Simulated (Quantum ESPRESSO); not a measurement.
# BAs under uniaxial strain along [110], part 3 of 4

How do the gap, the valleys and the masses of BAs change under stress along [110]? The cell was relaxed beforehand at this level; its volume lies 2.0 % over that of the starting entry.

Quantum ESPRESSO 7.5; DFT PBE, scalar-relativistic, plane waves, PseudoDojo norm-conserving pseudopotentials, table sr-pbe-0.4.1-standard.

So far, gap (eV): step 4 (band edges, strain +0 %) 1.21; step 6 (strain -0.005) 1.16; step 8 (strain 0.005) 1.16; step 10 (strain -0.01) 1.11; step 12 (strain 0.01) 1.11.

## 14. Band edges, strain -1.5 %

The input, bands.in:

```
&control
  verbosity = 'high'
   calculation = 'bands'
   prefix = 'x'
   outdir = './tmp'
   pseudo_dir = './pseudo'
/
&system
  nbnd = 17
   ibrav = 0
   nat = 2
   ntyp = 2
   ecutwfc = 84.0
   occupations = 'smearing'
   smearing = 'gaussian'
   degauss = 0.001
/
&electrons
  diago_full_acc = .true.
  diago_thr_init = 1.0d-9
   conv_thr = 1.0d-10
   mixing_beta = 0.7
   electron_maxstep = 100
/
ATOMIC_SPECIES
 B      10.8100  B.upf
 As     74.9216  As.upf
CELL_PARAMETERS angstrom
    -0.018388572    2.386709531    2.412969922
     2.386709531   -0.018388572    2.412969922
     2.368320960    2.368320960    0.000000000
ATOMIC_POSITIONS crystal
 B      0.000673472   0.000673472  -0.000673472
 As     0.749326528   0.749326528   0.750673472
K_POINTS crystal
 159
  -0.000635411 -0.398823263 -0.399458674 1
  -0.000752477 -0.383628998 -0.384381475 1
   0.014558853 -0.398940328 -0.384381475 1
   0.014726032 -0.383461819 -0.399458674 1
   0.010025779 -0.388162073 -0.378136294 1
  -0.011462157 -0.387996517 -0.399458674 1
   0.010143992 -0.377217114 -0.388797484 1
  -0.011580370 -0.398941476 -0.388797484 1
      [... 151 more points cut here ...]
```

The run is started by

```console
OMP_NUM_THREADS=1 mpirun -n 4 pw.x -nk 4 -in bands.in > bands.out
```

What it wrote:

```text
[banner, memory and clock lines left out]
Program PWSCF v.7.5

     Atomic positions and unit cell read from directory:
     ./tmp/x.save/

     Message from routine setup:
     using ibrav=0 with symmetry is DISCOURAGED, use correct ibrav instead

     G-vector sticks info

     bravais-lattice index     =            0
     lattice parameter (alat)  =       6.4137  a.u.
     unit-cell volume          =     185.5034 (a.u.)^3
     number of atoms/cell      =            2
     number of atomic types    =            2
     number of electrons       =        18.00
[...]
k =-0.5456-0.0053-0.0000 (  2412 PWs)   bands (ev):

   -24.6973 -24.6808 -24.6801 -24.6792 -24.6693  -1.1008   4.2758   7.4278
[...]
30.5015

          k =-0.5672 0.0163-0.0000 (  2414 PWs)   bands (ev):

[...]
30.2195

          k =-0.5672-0.0053 0.0216 (  2414 PWs)   bands (ev):

[...]
30.1718

     [... levels at further points cut ...]
          k = 0.0094-0.0094-0.0094 (  2411 PWs)   bands (ev):

   -24.6940 -24.6936 -24.6922 -24.6748 -24.6746  -4.1122  11.1103  11.1578
    11.2975  14.3547  14.5161  14.5898  15.8246  20.7870  24.1264  24.4472
    25.4536

     XML data file, pseudopotentials, collected wavefunctions
```

Run time: 19 s. Hardware: 4 MPI ranks of Arm Neoverse V1, shared host; peak memory 0.1 GiB.

Principal masses from central differences at 0.008 and 0.03 1/Å; none where several bands meet, where no mass tensor could be fitted or where the gap at the point is too small for a parabola; 0.04 and 0.08 1/Å away from Γ, extrapolated to zero step, since the plane-wave count jumps with k. Band extrema:

```
      band          point        k1       k2       k3  valleys in the zone  degeneracy  E - E_VBM (eV)  direct gap there (eV)  m1 (m_e)  m2 (m_e)  m3 (m_e)  DOS mass of one valley (m_e)  conductivity mass (m_e)  non-parabolicity (1/eV)
conduction  (0,-0.4,-0.4)  -6.00e-4  -0.3988  -0.3995                    4           1           1.058                  4.986     0.215     0.217      1.09                          0.37                    0.295                        -
conduction  (-0.4,-0.4,0)   -0.4049  -0.4049        0                    2           1           1.177                  4.926     0.179     0.276      1.23                         0.394                      0.3                        -
   valence              Γ         0        0        0                    1           1               0                  3.041     0.122     0.241       1.9                         0.383                    0.234                        -
```

The gap is 1.058 eV, -157 meV against the first member of the series.

## 15. Cell, strain +1.5 %

The cell differs from the one that the last finished run ended in (a 3.394 → 3.407 Å, b 3.394 → 3.407 Å, c 3.349 → 3.451 Å, α 60.4 → 59.6°, β 60.4 → 59.6°, γ 60.1 → 59.9°).

The input, relax.in:

```
&control
   calculation = 'relax'
   prefix = 'x'
   outdir = './tmp'
   pseudo_dir = './pseudo'
   tprnfor = .true.
   tstress = .true.
   forc_conv_thr = 1.5d-04
   etot_conv_thr = 1.0d-06
   nstep = 40
/
&system
   ibrav = 0
   nat = 2
   ntyp = 2
   ecutwfc = 84.0
   occupations = 'smearing'
   smearing = 'gaussian'
   degauss = 0.001
/
&electrons
   conv_thr = 1.0d-10
   mixing_beta = 0.7
   electron_maxstep = 100
/
&ions
/
ATOMIC_SPECIES
 B      10.8100  B.upf
 As     74.9216  As.upf
CELL_PARAMETERS angstrom
     0.018313160    2.422139403    2.396096420
     2.422139403    0.018313160    2.396096420
     2.440452562    2.440452562    0.000000000
ATOMIC_POSITIONS crystal
 B      0.000000000   0.000000000   0.000000000
 As     0.750000000   0.750000000   0.750000000
K_POINTS automatic
 8 8 8 0 0 0
```

The run is started by

```console
OMP_NUM_THREADS=1 mpirun -n 4 pw.x -nk 4 -in relax.in > relax.out
```

What it wrote:

```text
[banner, memory and clock lines left out]
Program PWSCF v.7.5

     Message from routine setup:
     using ibrav=0 with symmetry is DISCOURAGED, use correct ibrav instead

     G-vector sticks info

     bravais-lattice index     =            0
     lattice parameter (alat)  =       6.4385  a.u.
     unit-cell volume          =     189.7162 (a.u.)^3
     number of atoms/cell      =            2
     number of atomic types    =            2
[...]
bfgs converged in   4 scf cycles and   3 bfgs steps
     (criteria: energy <  1.0E-06 Ry, force <  1.5E-04 Ry/Bohr)

     End of BFGS Geometry Optimization

     Final energy             =    -218.0187417093 Ry

     File ./tmp/x.bfgs deleted, as requested
Begin final coordinates

ATOMIC_POSITIONS (crystal)
B               -0.0006213687       -0.0006213687        0.0006213687
As               0.7506213687        0.7506213687        0.7493786313
End final coordinates

     XML data file, charge density, pseudopotentials, collected wavefunctions
[key lines of the parts left out:]
!    total energy              =    -218.01874171 Ry
the Fermi energy is    11.7848 ev
convergence has been achieved in   2 iterations
```

Run time: 31 s. Hardware: 4 MPI ranks; peak memory 0.1 GiB.

With a free strain of -0.02 % and -0.34 %, built into this cell, the stress on the free axes is gone.

## 16. Band edges, strain +1.5 %

The input, bands.in:

```
&control
  verbosity = 'high'
   calculation = 'bands'
   prefix = 'x'
   outdir = './tmp'
   pseudo_dir = './pseudo'
/
&system
  nbnd = 17
   ibrav = 0
   nat = 2
   ntyp = 2
   ecutwfc = 84.0
   occupations = 'smearing'
   smearing = 'gaussian'
   degauss = 0.001
/
&electrons
  diago_full_acc = .true.
  diago_thr_init = 1.0d-9
   conv_thr = 1.0d-10
   mixing_beta = 0.7
   electron_maxstep = 100
/
ATOMIC_SPECIES
 B      10.8100  B.upf
 As     74.9216  As.upf
CELL_PARAMETERS angstrom
     0.018313160    2.422139403    2.396096420
     2.422139403    0.018313160    2.396096420
     2.440452562    2.440452562    0.000000000
ATOMIC_POSITIONS crystal
 B     -0.000621369  -0.000621369   0.000621369
 As     0.750621369   0.750621369   0.749378631
K_POINTS crystal
 159
   0.000639651 -0.398136981 -0.397497331 1
   0.000756236 -0.382717163 -0.381960927 1
   0.016059469 -0.398020396 -0.381960927 1
   0.015893674 -0.382882958 -0.397497331 1
   0.011625547 -0.387151085 -0.375525538 1
  -0.010181369 -0.387315962 -0.397497331 1
   0.011508312 -0.376447300 -0.386511434 1
  -0.010064135 -0.398019747 -0.386511434 1
      [... 151 more points cut here ...]
```

The run is started by

```console
OMP_NUM_THREADS=1 mpirun -n 4 pw.x -nk 4 -in bands.in > bands.out
```

What it wrote:

```text
[banner, memory and clock lines left out]
Program PWSCF v.7.5

     Atomic positions and unit cell read from directory:
     ./tmp/x.save/

     Message from routine setup:
     using ibrav=0 with symmetry is DISCOURAGED, use correct ibrav instead

     G-vector sticks info

     bravais-lattice index     =            0
     lattice parameter (alat)  =       6.4385  a.u.
     unit-cell volume          =     189.7162 (a.u.)^3
     number of atoms/cell      =            2
     number of atomic types    =            2
     number of electrons       =        18.00
[...]
k =-0.5384 0.0051 0.0000 (  2465 PWs)   bands (ev):

   -25.0205 -25.0050 -25.0042 -25.0034 -24.9951  -1.3799   3.9391   7.2253
[...]
29.9269

          k =-0.5601 0.0268 0.0000 (  2466 PWs)   bands (ev):

[...]
29.6538

          k =-0.5601 0.0051 0.0217 (  2464 PWs)   bands (ev):

[...]
29.6719

     [... levels at further points cut ...]
          k = 0.0094-0.0094-0.0094 (  2467 PWs)   bands (ev):

   -25.0173 -25.0159 -25.0157 -24.9998 -24.9996  -4.2681  10.7580  10.8391
    10.8999  14.0190  14.0288  14.2463  15.1932  20.3232  23.6876  23.9737
    25.0972

     XML data file, pseudopotentials, collected wavefunctions
```

The job ended after 20 s (4 MPI ranks; peak memory 0.1 GiB).

Principal masses from central differences at 0.008 and 0.03 1/Å; none where several bands meet, where no mass tensor could be fitted or where the gap at the point is too small for a parabola; 0.04 and 0.08 1/Å away from Γ, extrapolated to zero step, since the plane-wave count jumps with k. Band extrema:

```
      band          point       k1       k2       k3  valleys in the zone  degeneracy  E - E_VBM (eV)  direct gap there (eV)  m1 (m_e)  m2 (m_e)  m3 (m_e)  DOS mass of one valley (m_e)  conductivity mass (m_e)  non-parabolicity (1/eV)
conduction  (0,-0.4,-0.4)  6.00e-4  -0.3981  -0.3975                    4           1           1.207                  4.946     0.216     0.217       1.1                         0.373                    0.296                        -
conduction  (-0.4,-0.4,0)  -0.4028  -0.4028        0                    2           1           1.052                  4.808     0.186     0.267      1.18                         0.388                    0.301                        -
   valence              Γ        0        0        0                    1           1               0                  3.099     0.212     0.216     0.254                         0.226                    0.226                        -
```

The gap is 1.052 eV, -162 meV against the first member of the series.

## 17. Cell, strain -2 %

The cell differs from the one that the last finished run ended in (a 3.407 → 3.392 Å, b 3.407 → 3.392 Å, c 3.451 → 3.332 Å, α 59.6 → 60.6°, β 59.6 → 60.6°, γ 59.9 → 60.2°).

Edit relax.in of step 15 so:

```diff
@@ -31,5 +31,5 @@
 CELL_PARAMETERS angstrom
-     0.018313160    2.422139403    2.396096420
-     2.422139403    0.018313160    2.396096420
-     2.440452562    2.440452562    0.000000000
+    -0.024517358    2.380816384    2.415749754
+     2.380816384   -0.024517358    2.415749754
+     2.356299026    2.356299026    0.000000000
 ATOMIC_POSITIONS crystal
```

The run is started by

```console
OMP_NUM_THREADS=1 mpirun -n 4 pw.x -nk 4 -in relax.in > relax.out
```

What it wrote:

```text
[banner, memory and clock lines left out]
Program PWSCF v.7.5

     Message from routine setup:
     using ibrav=0 with symmetry is DISCOURAGED, use correct ibrav instead

     G-vector sticks info

     bravais-lattice index     =            0
     lattice parameter (alat)  =       6.4097  a.u.
     unit-cell volume          =     184.7925 (a.u.)^3
     number of atoms/cell      =            2
     number of atomic types    =            2
[...]
bfgs converged in   4 scf cycles and   3 bfgs steps
     (criteria: energy <  1.0E-06 Ry, force <  1.5E-04 Ry/Bohr)

     End of BFGS Geometry Optimization

     Final energy             =    -218.0183548111 Ry

     File ./tmp/x.bfgs deleted, as requested
Begin final coordinates

ATOMIC_POSITIONS (crystal)
B                0.0009091455        0.0009091455       -0.0009091455
As               0.7490908545        0.7490908545        0.7509091455
End final coordinates

     XML data file, charge density, pseudopotentials, collected wavefunctions
[key lines of the parts left out:]
!    total energy              =    -218.01835481 Ry
the Fermi energy is    11.6477 ev
convergence has been achieved in   2 iterations
```

Wall time 33 s (4 MPI ranks); peak memory 0.1 GiB.

With a free strain of +0.04 % and +0.47 %, built into this cell, the stress on the free axes is gone.

## 18. Band edges, strain -2 %

The input, bands.in:

```
&control
  verbosity = 'high'
   calculation = 'bands'
   prefix = 'x'
   outdir = './tmp'
   pseudo_dir = './pseudo'
/
&system
  nbnd = 17
   ibrav = 0
   nat = 2
   ntyp = 2
   ecutwfc = 84.0
   occupations = 'smearing'
   smearing = 'gaussian'
   degauss = 0.001
/
&electrons
  diago_full_acc = .true.
  diago_thr_init = 1.0d-9
   conv_thr = 1.0d-10
   mixing_beta = 0.7
   electron_maxstep = 100
/
ATOMIC_SPECIES
 B      10.8100  B.upf
 As     74.9216  As.upf
CELL_PARAMETERS angstrom
    -0.024517358    2.380816384    2.415749754
     2.380816384   -0.024517358    2.415749754
     2.356299026    2.356299026    0.000000000
ATOMIC_POSITIONS crystal
 B      0.000909146   0.000909146  -0.000909146
 As     0.749090854   0.749090854   0.750909146
K_POINTS crystal
 159
  -0.000845354 -0.398970552 -0.399815907 1
  -0.001001437 -0.383813804 -0.384815241 1
   0.014311393 -0.399126635 -0.384815241 1
   0.014533786 -0.383591412 -0.399815907 1
   0.009761718 -0.388363480 -0.378601762 1
  -0.011673161 -0.388142746 -0.399815907 1
   0.009918973 -0.377378418 -0.389208834 1
  -0.011830416 -0.399127808 -0.389208834 1
      [... 151 more points cut here ...]
```

The run is started by

```console
OMP_NUM_THREADS=1 mpirun -n 4 pw.x -nk 4 -in bands.in > bands.out
```

What it wrote:

```text
[banner, memory and clock lines left out]
Program PWSCF v.7.5

     Atomic positions and unit cell read from directory:
     ./tmp/x.save/

     Message from routine setup:
     using ibrav=0 with symmetry is DISCOURAGED, use correct ibrav instead

     G-vector sticks info

     bravais-lattice index     =            0
     lattice parameter (alat)  =       6.4097  a.u.
     unit-cell volume          =     184.7925 (a.u.)^3
     number of atoms/cell      =            2
     number of atomic types    =            2
     number of electrons       =        18.00
[...]
k =-0.5469-0.0071 0.0000 (  2404 PWs)   bands (ev):

   -24.6414 -24.6249 -24.6240 -24.6229 -24.6127  -1.0513   4.3342   7.4601
[...]
30.5514

          k =-0.5685 0.0145-0.0000 (  2406 PWs)   bands (ev):

[...]
30.2608

          k =-0.5685-0.0071 0.0216 (  2403 PWs)   bands (ev):

[...]
30.2211

     [... levels at further points cut ...]
          k = 0.0094-0.0094-0.0094 (  2399 PWs)   bands (ev):

   -24.6383 -24.6377 -24.6359 -24.6185 -24.6183  -4.0853  11.1462  11.2078
    11.3961  14.3750  14.5789  14.6908  15.9553  20.8710  24.1476  24.5814
    25.4572

     XML data file, pseudopotentials, collected wavefunctions
```

The job ended after 18 s (4 MPI ranks; peak memory 0.1 GiB).

Principal masses from central differences at 0.008 and 0.03 1/Å; none where several bands meet, where no mass tensor could be fitted or where the gap at the point is too small for a parabola; 0.04 and 0.08 1/Å away from Γ, extrapolated to zero step, since the plane-wave count jumps with k. Band extrema:

```
      band            point        k1       k2       k3  valleys in the zone  degeneracy  E - E_VBM (eV)  direct gap there (eV)  m1 (m_e)  m2 (m_e)  m3 (m_e)  DOS mass of one valley (m_e)  conductivity mass (m_e)  non-parabolicity (1/eV)
conduction    (0,-0.4,-0.4)  -8.00e-4   -0.399  -0.3998                    4           1           1.002                  4.989     0.215     0.217      1.09                          0.37                    0.295                        -
conduction  (-0.41,-0.41,0)   -0.4109  -0.4109        0                    2           1            1.15                   4.91     0.168     0.314      1.38                         0.418                    0.304                        -
   valence                Γ         0        0        0                    1           1               0                  2.963     0.123     0.242       1.9                         0.384                    0.234                        -
```

The gap is 1.002 eV, -212 meV against the first member of the series.

## 19. Cell, strain +2 %

The cell differs from the one that the last finished run ended in (a 3.392 → 3.409 Å, b 3.392 → 3.409 Å, c 3.332 → 3.468 Å, α 60.6 → 59.4°, β 60.6 → 59.4°, γ 60.2 → 59.8°).

Edit relax.in of step 17 so:

```diff
@@ -31,5 +31,5 @@
 CELL_PARAMETERS angstrom
-    -0.024517358    2.380816384    2.415749754
-     2.380816384   -0.024517358    2.415749754
-     2.356299026    2.356299026    0.000000000
+     0.024413351    2.428061145    2.393246218
+     2.428061145    0.024413351    2.393246218
+     2.452474496    2.452474496    0.000000000
 ATOMIC_POSITIONS crystal
```

The run is started by

```console
OMP_NUM_THREADS=1 mpirun -n 4 pw.x -nk 4 -in relax.in > relax.out
```

What it wrote:

```text
[banner, memory and clock lines left out]
Program PWSCF v.7.5

     Message from routine setup:
     using ibrav=0 with symmetry is DISCOURAGED, use correct ibrav instead

     G-vector sticks info

     bravais-lattice index     =            0
     lattice parameter (alat)  =       6.4427  a.u.
     unit-cell volume          =     190.4098 (a.u.)^3
     number of atoms/cell      =            2
     number of atomic types    =            2
[...]
bfgs converged in   4 scf cycles and   3 bfgs steps
     (criteria: energy <  1.0E-06 Ry, force <  1.5E-04 Ry/Bohr)

     End of BFGS Geometry Optimization

     Final energy             =    -218.0184322920 Ry

     File ./tmp/x.bfgs deleted, as requested
Begin final coordinates

ATOMIC_POSITIONS (crystal)
B               -0.0008169683       -0.0008169683        0.0008169683
As               0.7508169683        0.7508169683        0.7491830317
End final coordinates

     XML data file, charge density, pseudopotentials, collected wavefunctions
[key lines of the parts left out:]
!    total energy              =    -218.01843229 Ry
the Fermi energy is    11.7103 ev
convergence has been achieved in   2 iterations
```

Wall time 33 s (4 MPI ranks); peak memory 0.1 GiB; 2.2 min of CPU time.

With a free strain of -0.03 % and -0.46 %, built into this cell, the stress on the free axes is gone.

(Continued in part 4 of 4.)

[Launcher and loader lines and one remark on files are left out of these logs.]

[Logs are printed without paths, hosts, clocks, repeated set-up lines and the standing remarks that a program may print on its own settings, such as how far it seeks lower states.]

[Hosts, paths, dates, database ids (printed as entryN), source tags and the programs' standing remarks are cut or masked in the printed files.]
